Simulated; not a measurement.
# Angle-resolved view of bilayer Zr2HBr2

Wanted: the bands by layer, the work function or ionisation potential, and valence spectra of bilayer Zr2HBr2.

Main program and level: unnamed code; DFT, PBE, plane-wave PAW, default files, scalar-relativistic.

### Step 1. Starting point

It takes space group C2/m (No. 12, monoclinic). Conventional cell: a = 20.448 Å, b = 3.533 Å, c = 5.976 Å, α = 90.00°, β = 100.02°, γ = 90.00°. Nearest to Zr lie 3 H at 2.09 to 2.10 Å and 3 Br at 2.74 to 2.75 Å. Nearest to Zr lie 1 H at 2.20 Å and 3 Br at 2.74 to 2.81 Å. Nearest to Br lie 3 Zr at 2.74 to 2.81 Å. Nearest to Br lie 3 Zr at 2.74 to 2.75 Å. Nearest to H lie 4 Zr at 2.09 to 2.20 Å. Farther neighbours and most contacts between anions are not listed.

### Step 2. The crystal that the slab is cut from

The crystal itself, as given and without relaxation, is the reference for what the surface changes.

The input, input.yaml:

```yaml
crystal:
  lattice:
    - [10.224067, -1.766747, 0.0]
    - [10.224067, 1.766747, 0.0]
    - [-1.039708, 0.0, 5.88503]
  atoms:
    - { symbol: Zr, position: [0.315605, 0.315605, 0.549683] }
    - { symbol: Zr, position: [0.684395, 0.684395, 0.450317] }
    - { symbol: Zr, position: [0.186789, 0.186789, 0.95104] }
    - { symbol: Zr, position: [0.813211, 0.813211, 0.04896] }
    - { symbol: Br, position: [0.409379, 0.409379, 0.274185] }
    - { symbol: Br, position: [0.590621, 0.590621, 0.725815] }
    - { symbol: Br, position: [0.092805, 0.092805, 0.226949] }
    - { symbol: Br, position: [0.907195, 0.907195, 0.773051] }
    - { symbol: H, position: [0.218107, 0.218107, 0.61776] }
    - { symbol: H, position: [0.781893, 0.781893, 0.38224] }
kpoints:
  mp_grid: { grid: [8, 8, 4] }
scf:
  occupations: { method: fermi_dirac, width: 0.05 }
  n_extra_bands: 4
hamiltonian:
  xc: pbe
  pseudopotentials: { kind: paw }
output:
  forces: true
  stress: true
```

On the command line:

```
dft run input.yaml --threads 8 --pin off --max-ram 20480MiB --backend cpu --events-out ev --progress --plain --runs-dir out
```

Numbers of over 12 decimals in the logs are rounded to 6 here.

Log:

```text
basis.fft_grid_basis auto: the FFT boxes are laid along the combinations [[1, -1, 0], [0, 1, 0], [0, 0, 1]] of the cell's own vectors, 3.533, 10.376 and 5.976 Å long. The dense box has 24×72×40 points. Along the cell's own vectors, as sized, it would have 72×72×40, 3.00 times as many. Of the 4 symmetry operations that the crystal satisfies within crystal.symmetry.tolerance (time reversal apart; of a slab, those that  [...]
scf.n_extra_bands = 4 over 39 filled bands (N_el = 78.0): the run solves 43 bands
Engine: dft, x86_64-unknown-linux-gnu
Pseudopotentials: kind: paw
Pseudopotential: Zr, paw, valence charge 12, recommended cutoff 420 eV (normal), Zr.paw
Pseudopotential: Br, paw, valence charge 7, recommended cutoff 420 eV (normal), Br.paw
Pseudopotential: H, paw, valence charge 1, recommended cutoff 420 eV (normal), H.paw
Functional definition: PBE
  parameter kappa = 0.804
  parameter beta = 0.066725
  exchange = pbe_x(kappa = kappa, mu = beta*pi^2/3)
  correlation = pbe_c(beta = beta)
Crystal: 10 atoms, lattice volume = 212.607 Å³
Basis set: ecut = 420 eV, 4143 PW (Γ), FFT grids on a1−a2, a2, a3, exchange–correlation on 48×144×80 points (8 copies of the dense FFT grid, shifted against one another)
Bands: 43, of which v1, the nominal top of the filled ones, is band 39 counted from 1 (38 counted from 0)
Symmetry: 4 space group operations
Space group: C2/m (ITA 12), of the structure as read, at distance tolerance 6.0e-5 Å
k-points: 78 of 256
Non-local potential: Zr, projectors of the file, l = 0: 3, l = 1: 2, l = 2: 2, l = 3: 2
Non-local potential: Br, projectors of the file, l = 0: 2, l = 1: 2, l = 2: 2
Non-local potential: H, projectors of the file, l = 0: 2, l = 1: 1
PAW form: soft (Blöchl's): semilocal exchange-correlation on the pseudo side does not see the compensation charge
PAW one-centre angular grid: Zr, 590 points (default); XC on 64 Gauss nodes
PAW one-centre angular grid: Br, 110 points (default); XC on 64 Gauss nodes
PAW one-centre angular grid: H, 110 points (default); XC on 64 Gauss nodes
Initial density: superposition of atomic densities (neutral atoms: chi_scale 0, normalization atom), corrected by the library's trained network
Initial wavefunctions: pseudopotential atomic-orbital guess
Functional: x = pbe(κ = 0.804, μ = 0.219515), c = pbe(β = 0.066725)
SCF iter   1: F=—  HF=-27909.204082 eV  |F-HF|=—  |Δ(HF+E_count)|=         —  Δρ=5.10e-3  dr2=1.08e-1  ethr=1.77e-3  ⟨swp⟩=7.8  Hψ=14549  notcnv=0
preconditioner: auto → LDOS  [metal: Δε(μ)=0.014 eV  Ē_g=7.232 eV  σ=0.050 eV  W_gap=0.07  n_scr=44 (ndim 8)  ℏωp=17.3 eV  f_vac=0.065  D(μ)=2.29/eV (n_scr^D=10)  β→1.0]
SCF iter   2: F=—  HF=-27909.208590 eV  |F-HF|=—  |Δ(HF+E_count)|=   4.51e-3  Δρ=3.26e-3  dr2=1.03e-1  ethr=1.39e-4  ⟨swp⟩=3.3  Hψ=6593  notcnv=0
SCF iter   3: F=—  HF=-27909.195471 eV  |F-HF|=—  |Δ(HF+E_count)|=   1.31e-2  Δρ=6.83e-4  dr2=3.49e-3  ethr=1.32e-4  ⟨swp⟩=2.2  Hψ=4789  notcnv=0
SCF iter   4: F=—  HF=-27909.195243 eV  |F-HF|=—  |Δ(HF+E_count)|=   2.28e-4  Δρ=2.22e-4  dr2=2.58e-4  ethr=4.48e-6  ⟨swp⟩=2.0  Hψ=4794  notcnv=0
SCF iter   5: F=—  HF=-27909.195206 eV  |F-HF|=—  |Δ(HF+E_count)|=   3.68e-5  Δρ=6.17e-5  dr2=1.08e-5  ethr=3.31e-7  ⟨swp⟩=2.0  Hψ=4969  notcnv=0
SCF iter   6: F=—  HF=-27909.195289 eV  |F-HF|=—  |Δ(HF+E_count)|=   8.28e-5  Δρ=2.08e-5  dr2=9.73e-7  ethr=1.39e-8  ⟨swp⟩=2.2  Hψ=6159  notcnv=0
SCF iter   7: F=-27909.195289 eV  HF=-27909.195289 eV  |F-HF|=3.32e-8  |Δ(HF+E_count)|=   2.93e-7  Δρ=7.52e-6  dr2=9.38e-8  ethr=1.28e-10  ⟨swp⟩=5.1  Hψ=14390  notcnv=0
SCF 1 converged in 7 iterations: F = -27909.195289 eV  dr2 = 9.38e-8
  greatest PAW one-centre occupation: 0.996 electrons in one spin orbital (limit 2), on the Zr atom at site 3 (counted from 0), in its partial waves of l = 0
SCF converged after 7 iterations
Free energy (F): -27909.195289 eV
Harris-Foulkes:  -27909.195289 eV  (|F-HF|=3.32e-8)
Internal energy: -27909.175109 eV  (E = F + TS)
E sigma→0 (E₀):  -27909.185199 eV
Entropy (-TS):   -0.020180 eV (-2.018 meV/atom)
Fermi energy:    9.469327 eV
--- Per-component energies (eV) ---
  E_band       = -600.626966
  E_kinetic    = 1893.695564
  E_local      = -5720.924731  (includes V_loc(G=0)·N_el)
  E_nonlocal   = 603.417954
  E_hartree    = 2097.637927
  E_xc         = -1723.942843
  E_vxc        = -1203.395181  (∫ρ·V_xc dr)
  E_paw        = -20803.625419  (= ΣΔE_a)
  E_vpaw       = -368.692045  (= ΣTr[D̂ρ^β])
  E_aug_tail   = -0.002292  (compensation charges beyond the density's cutoff)
  E_ewald      = -4255.431268
  E_smearing   = -0.020180  (= −TS)
  E_closure    = -0.000000  (closes the sum)
  Σ components = -27909.195289   (vs F -27909.195289, Δ=0.00e0)
--- Forces (eV/Å), atoms counted from 1 ---
  atom   1  Zr    -0.16865799     0.00000000    -0.03952119
  atom   2  Zr     0.16865799     0.00000000     0.03952119
  atom   3  Zr    -0.04264726     0.00000000    -0.08191525
  atom   4  Zr     0.04264726     0.00000000     0.08191525
  atom   5  Br    -0.09059070     0.00000000    -0.05926642
  atom   6  Br     0.09059070     0.00000000     0.05926642
  atom   7  Br     0.08620701     0.00000000     0.02819208
  atom   8  Br    -0.08620701     0.00000000    -0.02819208
  atom   9  H     -0.03607345     0.00000000     0.01824547
  atom  10  H      0.03607345     0.00000000    -0.01824547
  max |Σ_I F_I| component: 2.78e-17 eV/Å
--- Stress (GPa, compression-positive) ---
       -0.532813       0.000000      -0.149004
        0.000000       0.245592       0.000000
       -0.149004       0.000000      -0.695173
  P = ⅓ Tr σ = -0.3275 GPa (-3.275 kbar)
```

It took 3.2 s on 8 threads of AMD EPYC 9B45 (Zen 5), shared host; peak memory 1.1 GiB.

This step gave:

```yaml
free_energy: -27909.1953 eV
energy_at_zero_smearing: -27909.1852 eV
smearing_term_ts: 0.02018 eV
fermi_energy: 9.469 eV
symmetry_operations: 4
pressure: -0.3275 GPa
```

Forces of up to 0.17 eV/Å remain, so this geometry is not at rest at this level.

### Step 3. Relaxation

System of this step: Zr2HBr2. The cell holds 20 atoms: 8 Br, 8 Zr and 4 H. Its edges and angles: a = 3.533 Å, b = 5.976 Å, c = 31.487 Å, α = 90.0°, β = 90.0°, γ = 90.0°. It derives from Zr2HBr2. How the cell was made: sheets cut from a layered crystal; 2 sheets. Regions: L1, 2 atoms (2 Br); L2, 2 atoms (2 Zr); L3, 1 atom (1 H); mid, 4 atoms (4 Br); rest, 11 atoms (3 H, 6 Zr and 2 Br). Vacuum lies along c.

The cut or typed positions aren't at rest, and spectra shift with geometry, so the relaxation comes first. A dispersion term is on, which sets the spacing of the sheets.

The input, input.yaml:

```yaml
crystal:
  lattice:
    - [3.533494, 0.0, 0.0]
    - [0.0, 5.976166901, 0.0]
    - [0.0, 0.0, 31.4867556837]
  atoms:
    - { symbol: Br, position: [0.0, 0.435213074, 0.761804612] }
    - { symbol: Br, position: [0.5, 0.93537916, 0.760407908] }
    - { symbol: Zr, position: [0.0, 0.766532647, 0.701834594] }
    - { symbol: Zr, position: [0.5, 0.267234742, 0.700303592] }
    - { symbol: H, position: [0.5, 0.61915765, 0.680275215] }
    - { symbol: H, position: [0.0, 0.892648035, 0.639483018] }
    - { symbol: Zr, position: [0.0, 0.244570943, 0.619454641] }
    - { symbol: Zr, position: [0.5, 0.745273038, 0.617923639] }
    - { symbol: Br, position: [0.0, 0.576426525, 0.559350326] }
    - { symbol: Br, position: [0.5, 0.076592611, 0.557953622] }
    - { symbol: Br, position: [0.5, 0.732851937, 0.442046378] }
    - { symbol: Br, position: [0.0, 0.233018023, 0.440649674] }
    - { symbol: Zr, position: [0.5, 0.06417151, 0.382076361] }
    - { symbol: Zr, position: [0.0, 0.564873605, 0.380545359] }
    - { symbol: H, position: [0.0, 0.916796513, 0.360516982] }
    - { symbol: H, position: [0.5, 0.190286898, 0.319724785] }
    - { symbol: Zr, position: [0.5, 0.542209806, 0.299696408] }
    - { symbol: Zr, position: [0.0, 0.042911901, 0.298165406] }
    - { symbol: Br, position: [0.5, 0.874065388, 0.239592092] }
    - { symbol: Br, position: [0.0, 0.374231474, 0.238195388] }
kpoints:
  mp_grid: { grid: [8, 6, 1] }
scf:
  occupations: { method: fermi_dirac, width: 0.05 }
  n_extra_bands: 16
hamiltonian:
  xc: pbe
  pseudopotentials: { kind: paw }
  dispersion: d3bj
output:
  forces: true
  write_potential: true
  volumetric_format: []
relax:
  f_tol: 0.03
  max_steps: 45
```

Log:

```text
[...]
Crystal: 20 atoms, lattice volume = 664.898 Å³
Basis set: ecut = 420 eV, 12973 PW (Γ), exchange–correlation on 48×80×432 points (8 copies of the dense FFT grid, shifted against one another)
Bands: 94, of which v1, the nominal top of the filled ones, is band 78 counted from 1 (77 counted from 0)
Symmetry: 4 space group operations
[...]
k-points: 20 of 48
[...]
SCF iter   1: F=—  HF=-55824.291489 eV  |F-HF|=—  |Δ(HF+E_count)|=         —  Δρ=4.10e-3  dr2=2.44e-1  ethr=1.77e-3  ⟨swp⟩=8.2  Hψ=8586  notcnv=0  defer=12
[...]
SCF iter   6: F=-55824.282139 eV  HF=-55824.282139 eV  |F-HF|=3.52e-7  |Δ(HF+E_count)|=   2.23e-6  Δρ=1.33e-5  dr2=1.21e-6  ethr=8.62e-9  ⟨swp⟩=10.2  Hψ=17795  notcnv=0
SCF 1 converged in 6 iterations: F = -55824.282139 eV  dr2 = 1.21e-6
[...]
relax step   1: F+E_penalty+E_count = -55824.28213906 eV  Δ(F+E_penalty+E_count) = +0.000e0 eV  max|allowed force component| = 2.654e-1 eV/Å  Δτ_max = 0.0000 Å  (6 SCF iters, dr2 threshold 2.25e-5 eV, accepted)
[...]
iter 1 solved again at ethr=4.88e-4 eV; its pass at ethr=3.10e-3 eV (dr2=7.61e-1 eV) is discarded
[...]
SCF iter   7: F=-55823.929275 eV  HF=-55823.929275 eV  |F-HF|=2.41e-7  |Δ(HF+E_count)|=   2.88e-6  Δρ=7.35e-6  dr2=3.36e-7  ethr=2.82e-9  ⟨swp⟩=11.9  Hψ=16863  notcnv=0
SCF 2 converged in 7 iterations: F = -55823.929275 eV  dr2 = 3.36e-7
relax step   2: F+E_penalty+E_count = -55823.92927475 eV  Δ(F+E_penalty+E_count) = +3.529e-1 eV  max|allowed force component| = 1.291e0 eV/Å  Δτ_max = 0.1936 Å  (7 SCF iters, dr2 threshold 4.40e-6 eV, rejected (line search))
SCF iter   1: F=—  HF=-55824.385327 eV  |F-HF|=—  |Δ(HF+E_count)|=         —  Δρ=5.31e-3  dr2=2.88e-1  ethr=2.04e-3  ⟨swp⟩=4.4  Hψ=4172  notcnv=0  defer=58
[...]
SCF iter   8: F=-55824.341066 eV  HF=-55824.341066 eV  |F-HF|=1.58e-8  |Δ(HF+E_count)|=   8.66e-8  Δρ=1.03e-6  dr2=6.73e-9  ethr=6.41e-11  ⟨swp⟩=10.1  Hψ=14283  notcnv=0
SCF 3 converged in 8 iterations: F = -55824.341066 eV  dr2 = 6.73e-9
relax step   3: F+E_penalty+E_count = -55824.34106612 eV  Δ(F+E_penalty+E_count) = -5.893e-2 eV  max|allowed force component| = 1.588e-1 eV/Å  Δτ_max = 0.0936 Å  (8 SCF iters, accepted)
[...]
relax step   4: F+E_penalty+E_count = -55824.36114306 eV  Δ(F+E_penalty+E_count) = -2.008e-2 eV  max|allowed force component| = 1.963e-1 eV/Å  Δτ_max = 0.1000 Å  (7 SCF iters, dr2 threshold 1.58e-6 eV, accepted)
[...]
relax step   5: F+E_penalty+E_count = -55824.40385934 eV  Δ(F+E_penalty+E_count) = -4.272e-2 eV  max|allowed force component| = 4.559e-2 eV/Å  Δτ_max = 0.1459 Å  (6 SCF iters, dr2 threshold 1.38e-5 eV, accepted)
[...]
relax step   6: F+E_penalty+E_count = -55824.40837100 eV  Δ(F+E_penalty+E_count) = -4.512e-3 eV  max|allowed force component| = 3.533e-2 eV/Å  Δτ_max = 0.0554 Å  (7 SCF iters, accepted)
SCF iter   1: F=—  HF=-55824.409461 eV  |F-HF|=—  |Δ(HF+E_count)|=         —  Δρ=5.48e-4  dr2=3.75e-3  ethr=3.30e-5  ⟨swp⟩=2.0  Hψ=3341  notcnv=0  defer=79
[...]
SCF iter   6: F=-55824.409391 eV  HF=-55824.409391 eV  |F-HF|=6.96e-9  |Δ(HF+E_count)|=   1.66e-8  Δρ=1.71e-6  dr2=3.02e-8  ethr=6.41e-11  ⟨swp⟩=9.1  Hψ=15194  notcnv=0
SCF 7 converged in 6 iterations: F = -55824.409391 eV  dr2 = 3.02e-8
relax step   7: F+E_penalty+E_count = -55824.40939073 eV  Δ(F+E_penalty+E_count) = -1.020e-3 eV  max|allowed force component| = 5.486e-3 eV/Å  Δτ_max = 0.0113 Å  (6 SCF iters, accepted)
NSCF: frozen V_eff on 20 k-points
the band table was solved once a step of the walk had ended and its energy, with any forces and stress, was formed, with the checks that follow a solve (9782 applications of the Hamiltonian). They found nothing against the state; the energy, forces and stress were not computed again (output.eigenvalues in the input reference)
WARN: The input density's exchange-correlation potential varies sharply where the density is thin. Do not read a vacuum level from v_tot or v_xc, or from such a field of the output density. On a cell that repeats whose density bears no net charge and no dipole along the vacuum's axis use v_es (v_loc + v_h of the components); under efield.dipole_correction with no amplitude use v_es + v_field, which holds any external [...]
SCF converged after 6 iterations
Free energy (F): -55824.409391 eV
[...]
Internal energy: -55824.359180 eV  (E = F + TS)
E sigma→0 (E₀):  -55824.384286 eV
Entropy (-TS):   -0.050210 eV (-2.511 meV/atom)
Fermi energy:    4.688890 eV
[...]
--- Forces (eV/Å), atoms counted from 1 ---
  atom   1  Br     0.00000000     0.00340107    -0.00109037
  atom   2  Br     0.00000000    -0.00291471     0.00119922
  atom   3  Zr     0.00000000     0.00031694     0.00335899
  atom   4  Zr     0.00000000     0.00073984    -0.00108717
  atom   5  H      0.00000000    -0.00028236    -0.00110687
  atom   6  H      0.00000000     0.00045870     0.00095335
  atom   7  Zr     0.00000000    -0.00170902     0.00255288
  atom   8  Zr     0.00000000     0.00009095    -0.00258784
  atom   9  Br     0.00000000     0.00188441     0.00043283
  atom  10  Br     0.00000000    -0.00318917     0.00548648
  atom  11  Br     0.00000000     0.00318917    -0.00548648
  atom  12  Br     0.00000000    -0.00188441    -0.00043283
  atom  13  Zr     0.00000000    -0.00009095     0.00258784
  atom  14  Zr     0.00000000     0.00170902    -0.00255288
  atom  15  H      0.00000000    -0.00045870    -0.00095335
  atom  16  H      0.00000000     0.00028236     0.00110687
  atom  17  Zr     0.00000000    -0.00073984     0.00108717
  atom  18  Zr     0.00000000    -0.00031694    -0.00335899
  atom  19  Br     0.00000000     0.00291471    -0.00119922
  atom  20  Br     0.00000000    -0.00340107     0.00109037
  max |Σ_I F_I| component: 1.52e-18 eV/Å
--- Band table (eV; the first three rows and the last of 20) ---
  k-point 0: bands = [... 74 lower, 4.5327, 4.5693, 5.0110, 5.0315, 5.2578, 5.2833, 5.3746, 5.3976, ... 12 higher]
  k-point 1: bands = [... 74 lower, 4.5959, 4.6327, 4.9659, 4.9810, 5.2268, 5.2504, 5.3442, 5.3724, ... 12 higher]
  k-point 2: bands = [... 74 lower, 4.5420, 4.5761, 4.8774, 4.9106, 5.0078, 5.0171, 5.3812, 5.3969, ... 12 higher]
  k-point 19: bands = [... 74 lower, 3.5353, 3.5597, 4.0868, 4.0872, 4.0985, 4.0999, 6.7986, 6.8100, ... 12 higher]
--- Relaxed structure (7 steps of the walk, 6 accepted, 0 SCFs on fresh bases) ---
  F+E_penalty+E_count = -55824.40939073 eV   max|allowed force component| = 5.486e-3 eV/Å
  atoms:
    - { symbol: Br, position: [0, 0.431977, 0.750593] }
    - { symbol: Br, position: [0.5, 0.931946, 0.748907] }
    - { symbol: Zr, position: [0, 0.763370, 0.690802] }
    - { symbol: Zr, position: [0.5, 0.265256, 0.689979] }
    - { symbol: H, position: [0.5, 0.612803, 0.670974] }
    - { symbol: H, position: [0, 0.895830, 0.629386] }
    - { symbol: Zr, position: [0, 0.243811, 0.610490] }
    - { symbol: Zr, position: [0.5, 0.745110, 0.609556] }
    - { symbol: Br, position: [0, 0.576732, 0.551606] }
    - { symbol: Br, position: [0.5, 0.076988, 0.550132] }
    - { symbol: Br, position: [0.5, 0.732457, 0.449868] }
    - { symbol: Br, position: [0, 0.232713, 0.448394] }
    - { symbol: Zr, position: [0.5, 0.064334, 0.390444] }
    - { symbol: Zr, position: [0, 0.565634, 0.389510] }
    - { symbol: H, position: [0, 0.913615, 0.370614] }
    - { symbol: H, position: [0.5, 0.196641, 0.329026] }
    - { symbol: Zr, position: [0.5, 0.544188, 0.310021] }
    - { symbol: Zr, position: [0, 0.046074, 0.309198] }
    - { symbol: Br, position: [0.5, 0.877498, 0.251093] }
    - { symbol: Br, position: [0, 0.377468, 0.249407] }
```

Wall time 29 s (8 threads); peak memory 3.3 GiB; 3.7 min of CPU time.

Step by step:

```
step  energy less that of the first step (eV)  largest force component (eV/Å)
   1                                   0.0000                          0.2654
   2                                   0.3529                          1.2908
   3                                  -0.0589                          0.1588
   4                                  -0.0790                          0.1963
   5                                  -0.1217                          0.0456
   6                                  -0.1262                          0.0353
   7                                  -0.1273                          0.0055
```

Relaxation step 2 was tried and not accepted.

Forces are held to the 4 operations that the run works with; a distortion that breaks them can't arise in this run.

The atoms that moved most (Å):

```
atom     dx      dy      dz  length
Br19  0.000   0.021   0.362   0.363
 Br2  0.000  -0.021  -0.362   0.363
Br20  0.000   0.019   0.353   0.354
 Br1  0.000  -0.019  -0.353   0.354
Zr18  0.000   0.019   0.347   0.348
 Zr3  0.000  -0.019  -0.347   0.348
 Zr4  0.000  -0.012  -0.325   0.325
Zr17  0.000   0.012   0.325   0.325
```

Numbers from this step:

| Quantity | Value |
| --- | --- |
| free energy | -55824.4094 eV |
| energy at zero smearing | -55824.3843 eV |
| smearing term TS | 0.05021 eV |
| Fermi energy | 4.689 eV |
| work function, upper face | 3.783 eV |
| work function, lower face | 3.783 eV |

The relaxation ends 6.4 meV an atom lower, with a largest force component of 0.0055 eV/Å.

(Continued in part 2 of 4.)

[Logs are printed without paths, hosts, clocks, repeated set-up lines and the standing remarks that a program may print on its own settings, such as how far it seeks lower states.]

[Hosts, paths, dates, database ids (printed as entryN), source tags and the programs' standing remarks are cut or masked in the printed files.]

[Maps of the electrostatic potential energy from the program leave out the sawtooth potential of an applied field or a dipole correction, so their vacuum need not be flat; work functions include it.]
